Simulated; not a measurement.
# Charge state −1 of V_S in ZnS (F-43m), part 2 of 2

Wanted: the geometry of V_S at charge −1 in ZnS (F-43m), and the states that it brings. We take a cell of 54 host atoms with 1 S taken out.

Plane-wave PAW DFT, r2SCAN; relaxation and single points of a defect supercell at fixed charge in a uniform background.

So far: Set-up; Relaxing the atoms, r2SCAN.

### 3. Single point

Level of this step: plane-wave PAW DFT, r2SCAN; single point of a charged defect supercell on the structure relaxed with r2SCAN; PAW set soft_1.

Defect states can disperse in a cell of this size, so the energy is taken again at a 2×2×2 shifted mesh, on the relaxed structure. This run also reports how far each state near the gap is spread, and the spin density at the nuclei.

The sampling is now a 2×2×2 shifted mesh.

File qm1_M1.point/input.yaml:

```yaml
crystal:
  checkpoint: "../qm1_M1.relax.run"
  host: checkpoint
total_charge: -1
basis:
  ecutwfc: 500
  xc_grid: 2
hamiltonian:
  xc: r2scan
  pseudopotentials: { kind: paw, paw: { folder: soft_1 } }
kpoints:
  mp_grid: { grid: [2, 2, 2], shift: [0.5, 0.5, 0.5] }
magnetization:
  spin_polarized: true
  initial_magnetization: 1
  spin_locking: { lock_magnetization: hard }
scf:
  occupations: { method: fermi_dirac, width: 0.01 }
  max_iter: 80
output:
  forces: true
  eigenvalues: true
  charged_corrections:
    epsilon: 6.09
    static_epsilon: 9.21
    defect_position: [0.25, 0.583333, 0.583333]
  eigenstates: { localisation: true }
  populations: true
  efg: {}
  band_densities: [{ bands: [v1, v1] }, { bands: [c1, c1] }]
  write_density: true
  write_potential: true
  volumetric_format: npy
  elf: true
checkpoint:
  read: "../qm1_M1.relax.run"
  write: "../qm1_M1.point.run"
  compress: false
  write_wavefunctions: false
  write_every: 100000
```

On the command line:

```sh
> dft run input.yaml --threads 4 --pin off --max-ram 15073MiB --backend cpu --events-out ev --progress --plain --runs-dir out
```

Numbers of over 12 decimals in the logs are rounded to 6 here.

Output:

```text
[...]
crystal.checkpoint: the structure is that of <dir>, a `relax` run, at its step 15: its result, under r2scan at a charge of -1 e; 53 atoms read, 0 with a starting moment; crystal.structure_sha256 for this input is
[...]
Crystal: 53 atoms, lattice volume = 964.858 Å³
Basis set: ecut = 500 eV, 24357 PW (Γ), exchange–correlation on 162×162×162 points (8 copies of the dense FFT grid, shifted against one another)
Bands: 294, of which v1, the nominal top of the filled ones, is band 241 counted from 1 (240 counted from 0)
Symmetry: 1 space group operations
[...]
k-points: 4 of 8 (time reversal used)
[...]
Stability of the state it starts from, as read at its close in the collinear treatment: not read, because the mixer in use, unlike msr1, does not test its closes by its own steps (another_mixer); its run was given moments
Starting moments: Σ|m| = 1 μB on 53 of 53 sites; this step starts from the density that it was given
[...]
SCF iter  12: F=-113383.249901 eV  HF=-113383.249901 eV  |F-HF|=3.68e-9  |Δ(HF+E_count)|=   7.64e-9  Δρ=9.04e-7 (↑8.62e-7 ↓9.04e-7)  dr2=2.24e-8  dr2_τ=8.91e-11  dr2_m=3.04e-10  M=1.000 μB ∫|m|=1.117 μB  ethr=1.02e-11  ⟨swp⟩=8.2  Hψ=15191  notcnv=0
SCF 1 converged in 12 iterations: F = -113383.249901 eV  dr2 = 2.24e-8
[...]
this state was not tested for a lower state beside it, because the mixer in use, unlike msr1, does not test its closes by its own steps (another_mixer; see scf.mixing.algorithm and scf.lower_state_search)
SCF converged after 12 iterations
Magnetization: 1.0000 μB (241.0000 up, 240.0000 down)
Absolute magnetization: 1.1448 μB (∫|ρ↑−ρ↓|, with the PAW one-centre terms)
[...]
Per-site moments (μB) at R_I (Å): [(1.2526051013804021e-5, 0.932647), (0.000571154, 0.936204), (0.000243588, 0.936028), [... 50 left out ...]
Free energy (F): -113383.249901 eV
[...]
Internal energy: -113383.249901 eV  (E = F + TS)
E sigma→0 (E₀):  -113383.249901 eV
Fermi energy:    8.676073 (↑ 8.915991, ↓ 7.657374) eV
[...]
--- Forces (eV/Å), atoms counted from 1 ---
  atom   1  Zn     0.03117692     0.01824435     0.02076683
  atom   2  S     -0.00354039    -0.00871106    -0.00888500
  [... 3 atoms left out ...]
  atom   6  S     -0.02241454    -0.00522348    -0.00133472
  [... 6 atoms left out ...]
  atom  13  S     -0.01328273    -0.00862354    -0.00267976
  [... 2 atoms left out ...]
  atom  16  Zn     0.06550467    -0.00493508    -0.01431218
  [... 10 atoms left out ...]
  atom  27  S     -0.00234167    -0.02984859    -0.03401043
  atom  28  Zn     0.01952601     0.02992064     0.12356221
  [... 3 atoms left out ...]
  atom  32  Zn     0.01825410     0.12403614     0.02993599
  [... 1 atom left out ...]
  atom  34  Zn    -0.01691804    -0.04663335    -0.04788102
  [... 10 atoms left out ...]
  atom  45  S     -0.08329547    -0.01978605    -0.01240413
  [... 1 atom left out ...]
  atom  47  S      0.02283016    -0.05129627     0.02187866
  [... 3 atoms left out ...]
  atom  51  S      0.02814024     0.01911313    -0.04515324
  [... 2 atoms left out ...]
  max |Σ_I F_I| component: 7.68e-4 eV/Å
--- PAW observables at the nuclei: V_zz in 10²¹ V/m², potentials from the cell's mean, atoms counted from 1 ---
  [... 10 lines on atoms farther from the defect left out ...]
  atom   6  S  V_zz =    +3.351168   η = 0.5469   by run symmetry: allowed
            electrostatic potential = -1633.791962 V   contact ρ = 19866.008733 e/Å³   contact ρ_s (e/Å³): all electrons -0.021964, valence -0.020998
  [... 12 lines on atoms farther from the defect left out ...]
  atom  13  S  V_zz =    +3.356655   η = 0.5488   by run symmetry: allowed
[...]
atom  16  Zn V_zz =    -4.075468   η = 0.0482   by run symmetry: allowed
[...]
atom  27  S  V_zz =    +3.310861   η = 0.3467   by run symmetry: allowed
[...]
atom  28  Zn V_zz =    -3.173268   η = 0.8719   by run symmetry: allowed
[...]
atom  32  Zn V_zz =    -3.222521   η = 0.8535   by run symmetry: allowed
[...]
atom  34  Zn V_zz =    +3.098264   η = 0.6812   by run symmetry: allowed
[...]
atom  45  S  V_zz =    +3.361338   η = 0.5230   by run symmetry: allowed
[...]
atom  47  S  V_zz =    +2.807801   η = 0.8934   by run symmetry: allowed
[...]
atom  51  S  V_zz =    +2.806037   η = 0.8876   by run symmetry: allowed
[...]
--- Charged-cell corrections in eV (Makov–Payne, q = -1.000 e, ε = 6.090 of the electrons, 9.210 with the ions) ---
[...]
E_corr1          = +0.345560  (monopole, q²α_M/2εL)
  F Makov-Payne    = n/a  (the rows are of the electrons' constant alone; dft place-levels tells what screens the charge)
[...]
--- Band table (eV; the first three rows and the last of 8) ---
[...]
[... further k-points left out ...]
--- Löwdin populations: 53 sites ---
  site symbol       q [e]    m [muB]
     0     Zn     10.6604     0.0000
     1      S      7.1442     0.0004
  [... 3 atoms left out ...]
     5      S      7.1476    -0.0004
  [... 6 atoms left out ...]
    12      S      7.1474    -0.0005
  [... 2 atoms left out ...]
    15     Zn     11.0143     0.0897
  [... 10 atoms left out ...]
    26      S      7.1479     0.0022
    27     Zn     10.9811     0.1207
  [... 3 atoms left out ...]
    31     Zn     10.9824     0.1195
  [... 1 atom left out ...]
    33     Zn     10.9713     0.1566
  [... 10 atoms left out ...]
    44      S      7.1427    -0.0013
  [... 1 atom left out ...]
    46      S      7.1543     0.0225
  [... 3 atoms left out ...]
    50      S      7.1544     0.0226
  [... 2 atoms left out ...]
  spilling = 0.012076 (of n_electrons = 481.000000)
--- Band densities, each state counted as filled ---
  window                                       electrons  max residual (eV)  cut levels
  bands: [v1, v1]                    1.000000 + 1.000000             2.7e-4           0
  bands: [c1, c1]                    1.000000 + 1.000000             2.6e-4           0
```

The job ended after 6.8 min (4 threads of Arm Neoverse V2, shared host; peak memory 6.8 GiB).

The column dr2 measures how far the density is from self-consistency, as an energy; F and HF (Harris–Foulkes) agree once it is small.

Under r2SCAN at a 2×2×2 shifted mesh the largest force component on this structure is 0.12 eV/Å, so it isn't at rest in these settings.

States next to the filling edge at the first k-point, on the run's own zero (eigenstates.tsv). The participation number counts the atoms that a state is spread over, of 53; bands count from 0.

| spin | band | energy (eV) | occupation | participation | largest share on | share |
| --- | --- | --- | --- | --- | --- | --- |
| down | 234 | 5.912 | 1.00 | 31.9 | S47 | 0.06 |
| down | 235 | 6.072 | 1.00 | 38.0 | S13 | 0.05 |
| down | 236 | 6.082 | 1.00 | 34.4 | S51 | 0.05 |
| down | 237 | 6.103 | 1.00 | 44.0 | S45 | 0.04 |
| down | 238 | 6.482 | 1.00 | 37.5 | S19 | 0.04 |
| down | 239 | 6.484 | 1.00 | 37.4 | S41 | 0.04 |
| down | 240 | 9.187 | 0.00 | 10.2 | Zn34 | 0.22 |
| down | 241 | 9.981 | 0.00 | 12.4 | Zn16 | 0.19 |
| down | 242 | 10.219 | 0.00 | 10.9 | Zn32 | 0.17 |
| down | 243 | 10.374 | 0.00 | 50.1 | Zn9 | 0.03 |
| down | 244 | 10.543 | 0.00 | 39.2 | Zn28 | 0.06 |
| up | 235 | 6.054 | 1.00 | 40.9 | S13 | 0.05 |
| up | 236 | 6.066 | 1.00 | 35.0 | S21 | 0.05 |
| up | 237 | 6.083 | 1.00 | 41.4 | S45 | 0.05 |
| up | 238 | 6.470 | 1.00 | 37.2 | S19 | 0.04 |
| up | 239 | 6.475 | 1.00 | 37.1 | S41 | 0.04 |
| up | 240 | 8.528 | 1.00 | 10.3 | Zn34 | 0.19 |
| up | 241 | 9.854 | 0.00 | 12.5 | Zn16 | 0.18 |
| up | 242 | 10.157 | 0.00 | 10.8 | Zn32 | 0.17 |
| up | 243 | 10.355 | 0.00 | 50.0 | Zn18 | 0.03 |
| up | 244 | 10.415 | 0.00 | 37.4 | Zn28 | 0.06 |
| up | 245 | 10.724 | 0.00 | 47.5 | Zn50 | 0.03 |

Under r2SCAN at the first k-point of a 2×2×2 shifted mesh, the highest filled state is spin up, spread over 10 of 53 atoms, and the lowest empty one, 0.66 eV above it, is spin down, spread over 10 of 53 atoms.

Valence electrons by atom (Löwdin), nearest atoms first, with the excess over far atoms of the same element, which can also hold differences between inequivalent host sites (the log counts sites from 0):

| atom | distance from the centre (Å) | electrons | excess |
| --- | --- | --- | --- |
| Zn16 | 1.63 | 11.014 | 0.351 |
| Zn28 | 1.77 | 10.981 | 0.318 |
| Zn32 | 1.77 | 10.982 | 0.319 |
| Zn34 | 1.89 | 10.971 | 0.308 |
| S45 | 3.49 | 7.143 | -0.008 |
| S6 | 3.51 | 7.148 | -0.003 |
| S13 | 3.53 | 7.147 | -0.003 |
| S27 | 3.53 | 7.148 | -0.003 |

The largest moments in the atoms' spheres: Zn34 0.07, Zn28 0.06, Zn16 0.06, Zn32 0.06, S15 0.03, S11 0.03 μB.

Contact couplings A = (2/3) μ0 ge μB gN μN ρs / (2S h), for each element's most abundant magnetic isotope:

| atom | isotope | distance from the centre (Å) | contact spin density (e/Å³) | A (MHz) |
| --- | --- | --- | --- | --- |
| Zn34 | 67Zn | 1.89 | 8.05 | 334.4 |
| Zn28 | 67Zn | 1.77 | 6.37 | 264.3 |
| Zn32 | 67Zn | 1.77 | 6.30 | 261.8 |
| Zn16 | 67Zn | 1.63 | 4.95 | 205.5 |
| S15 | 33S | 3.71 | 0.633 | 32.2 |
| S11 | 33S | 3.71 | 0.631 | 32.1 |
| S8 | 33S | 3.69 | 0.630 | 32.1 |
| S4 | 33S | 3.69 | 0.630 | 32.0 |
| S51 | 33S | 3.63 | 0.536 | 27.3 |
| S47 | 33S | 3.62 | 0.536 | 27.3 |

Spin density in the ac plane at fractional y = 0.583, through the centre, with atoms of S and Zn within 0.45 Å of it.

Values in units of 1e-2 e/Å³, 13 rows by 16 columns, each cell a mean:
```
 0.1  0.0  0.2  0.5  1.0  0.3  0.1  0.0  0.0  0.0  0.0  0.1  0.3  0.6  0.3  0.2
 0.1  0.0  0.1  0.7  1.3  0.5  0.0  0.0  0.0  0.0  0.0  0.0  0.0  0.0  0.5  1.0
 0.0  0.7  1.3  1.0  0.4  0.3  0.1  0.0  0.0  0.0  0.0  0.0  0.0  0.0  0.2  0.4
 0.0  1.0  2.9  3.8  2.6  0.7  0.0  0.0  0.0  0.0  0.0  0.0  0.0  0.0  0.0  0.0
 0.0 -0.1  0.8  1.5  2.0  1.4  0.3  0.0 -0.1  0.0  0.0  0.0  0.0  0.0  0.0  0.0
 0.0 -0.1 -0.2 -0.3 -0.2  0.0  0.1  0.0 -0.1  0.0 -0.1  0.0  0.0  0.0  0.0  0.0
 0.0  0.0  0.4  1.8  2.9  2.3  0.8  0.1  0.0  0.0  0.0  0.0  0.0  0.0  0.0  0.0
 0.0  0.0  0.1  0.7  1.6  1.4  1.6  0.3  0.0  0.0  0.0  0.0  0.0  0.0  0.0  0.0
 0.0  0.0  0.1  0.6  0.4  0.7  0.7  0.1  0.4  0.2  0.0  0.0  0.0  0.0  0.0  0.0
 0.0  0.0  0.1  0.5  1.3  0.7  0.0  0.1  1.0  0.2  0.2  0.1  0.0  0.0  0.0  0.0
 0.0  0.0  0.2  1.1  0.9  0.3  0.1  0.0  0.2  0.1  0.7  0.4  0.1  0.0  0.0  0.0
 0.0  0.0  0.1  0.4  0.7  0.3  0.0  0.0  0.0  0.0  0.3  0.5  0.3  0.1  0.0  0.0
 0.0  0.0  0.1  0.7  0.9  0.4  0.1  0.0  0.0  0.0  0.1  0.3  0.6  0.5  0.1  0.0
```
Columns run along a (11.1 Å), rows up along c (11.1 Å). Atoms in or near the plane, at fractional coordinates: S at (0.25, 0.25), S at (0.25, 0.92), S at (0.58, 0.25), S at (0.56, 0.59), S at (0.59, 0.91), Zn at (0.32, 0.39), S at (0.91, 0.26), S at (0.93, 0.59), S at (0.92, 0.91).

Electrostatic potential energy in the ac plane at fractional y = 0.583, through the centre, with atoms of S and Zn within 0.45 Å of it. With pseudopotentials it is smooth inside the atoms' cores, unlike the true potential.

Values in eV, 13 rows by 16 columns, each cell a mean:
```
  3   4  -1 -30 -22   1   2   5 -22 -27  -5   2   5  -7 -29 -14
  0  10   9 -12 -28  -8  10  10  -3 -25 -22   7  10   6 -21 -30
  5   9  11   9   3   6  11  11  11   6   2   8  11  11   9   2
 -1 -13   4   8  -4  -8   7   9   8   8  -5  -9   7   9   8   9
  3 -14  -9   8   5  -6   3   1 -25 -16   1  -9   2  -2 -26 -12
 -3   8   7   9  10   9   9   7 -19 -31  -9   8   9   5 -22 -32
  4  10  11   8  -2  -1   9  11   8  -1   2   9  11  11   7  -2
 -6   6  10   8 -17 -34 -10   9  10   7  -5   0   9  10   9   1
-11  -3   3  -9  -3 -13 -10   4  -9  -5  -3 -11   4  -5 -11   0
  5   8   2 -29 -28  -2   9   7 -24 -29 -10   7   8 -10 -30 -24
  5  11  10  -1 -20  -5  10  11   5 -15 -10   8  11   9  -7 -15
  2   9  11  10   6   2   8  11  11   8   3   6  10  11   9   3
-16   0   6   3   5 -10  -7   7   5   5  -4 -13   5   7   6   1
```
Columns run along a (11.1 Å; values clipped at the 3rd and 97th percentile), rows up along c (11.1 Å). Atoms in or near the plane, at fractional coordinates: S at (0.25, 0.25), S at (0.25, 0.92), S at (0.58, 0.25), S at (0.56, 0.59), S at (0.59, 0.91), Zn at (0.32, 0.39), S at (0.91, 0.26), S at (0.93, 0.59), S at (0.92, 0.91).

ELF in the ac plane at fractional y = 0.583, through the centre, with atoms of S and Zn within 0.45 Å of it. It is the smooth field of the valence electrons, not physical close to the nuclei.

Ten even steps from '_' (0.02) to '@' (0.88), each cell a mean:
```
--....::%%@@##++%%%%==::....++@@%%**##@@**::....--%%@@####@@##
%%==..::**@@++__..##@@++::..==@@%%::__++@@**::..--%%@@==__--%%
%%**::__--##%%==::++@@%%--..::**%%**::::%%%%++....++@@##::..++
@@##--____--**%%@@@@@@%%==____::**%%@@@@@@%%**::__..++%%@@%%@@
%%**--..__..::==**##%%**::______..==**%%%%##++..______--**%%@@
--::....::--::::..::::::..__..........::::::::..__....__..::--
........::====::..........--++##**++::..........::++####++--..
::....__..::++==::........==%%@@@@@@##==........::##@@@@@@%%**
##::........--++==::......==@@@@++++%%%%==......::##@@##==##@@
@@**::....::--++++--::....--##@@==__..##%%==....::++@@**..__**
%%%%==....::==++++==--::....==%%%%++==**%%##--....--**%%**--++
@@%%==..__::==--------::..____--##%%@@@@@@##--______::**%%@@@@
**++--______::::......::::..____..==******==::________..--++**
......____........______......................................
......::--++++--..______....==++++==::..........--******==::..
......::**%%%%%%**--..__..::**@@@@%%%%==........++@@@@@@@@**::
--....::##@@##**%%%%++::..::##@@##++##@@++::....++@@@@++++@@%%
##--..::##@@**__..##@@++....**@@##__..**@@**::..==%%%%::__--@@
%%**::..--%%%%==::++@@%%--__::##@@**::==%%%%==....++%%##==--##
%%**::____--##%%%%@@@@%%++..__::##%%@@@@@@%%++..__..==##@@@@@@
**==..______::++######**--..____..==**####**==..______--++****
..................::::::....______..............______........
......::++**++==::..........--++++==::..........::==++==--....
......::##@@%%%%##--........++%%%%%%##==........--##%%%%%%++::
```
Columns run along a (11.1 Å), rows up along c (11.1 Å). Atoms in or near the plane, at fractional coordinates: S at (0.25, 0.25), S at (0.25, 0.92), S at (0.58, 0.25), S at (0.56, 0.59), S at (0.59, 0.91), Zn at (0.32, 0.39), S at (0.91, 0.26), S at (0.93, 0.59), S at (0.92, 0.91).

From the caveats of place-levels on the r2SCAN run of this state at a 2×2×2 shifted mesh, each cut to its opening words:

- charge −1 (1 μB): flagged: stability check not made

### 4. Results

```yaml
charge: −1
total_moment: 1.00 μB, locked in the input
energy_gained_in_the_first_finished_relaxation_of_this_state_as_set_up: 2.86 eV, from the randomly displaced start
largest_displacement_from_the_ideal_sites: 0.69 Å
atoms_nearest_to_the_centre: Zn 1.63, Zn 1.77, Zn 1.77, Zn 1.89, S 3.49, S 3.51, S 3.53, S 3.53 Å
correction_by_place_levels_image_charge_and_alignment_r2scan: 0.39 eV
highest_filled_state_at_the_first_k_point: spin up, spread over 10 of 53 atoms
lowest_empty_state_at_the_first_k_point: 0.66 eV above it, spin down, spread over 10 of 53 atoms
largest_contact_hyperfine_coupling: 334 MHz (67Zn, Zn34)
```

At charge −1 the cell relaxes by 2.86 eV from its start (a figure that depends in part on that start) in its first finished relaxation; after the last one (r2SCAN) atoms stand up to 0.69 Å from the ideal sites; at the first k-point the highest filled state is spread over 10 of 53 atoms and the lowest empty one lies 0.66 eV above it. place-levels (r2SCAN) holds charge −1 at 1 μB, and puts (0/−1) at 2.30 eV above the valence top, with a gap of 3.13 eV. The energy fell by 2.863 eV from the randomly displaced start; against the sites as typed, Zn16 ends farthest off, by 0.69 Å, once the mean shift is taken out. Against a neutral run at the same places, place-levels reads the difference in charge as narrow (1.17 Å where it is widest against the cell, wide from 1.57 Å); the carrier so read can be that of either run. What this leaves open: r2SCAN makes the gap too small and tends to spread out bound carriers; force components of up to 0.12 eV/Å remain in a run at the final settings.

[Logs are printed without paths, hosts, clocks, repeated set-up lines and the standing remarks that a program may print on its own settings, such as how far it seeks lower states.]

[Hosts, paths, dates, database ids (printed as entryN), source tags and the programs' standing remarks are cut or masked in the printed files.]

[A defect's name tells the site on which it was built; relaxed atoms can leave that site.]

[For some hosts the program warned that the k-mesh of the response run may be too coarse for force constants and the static dielectric constant; such warnings are not shown here.]
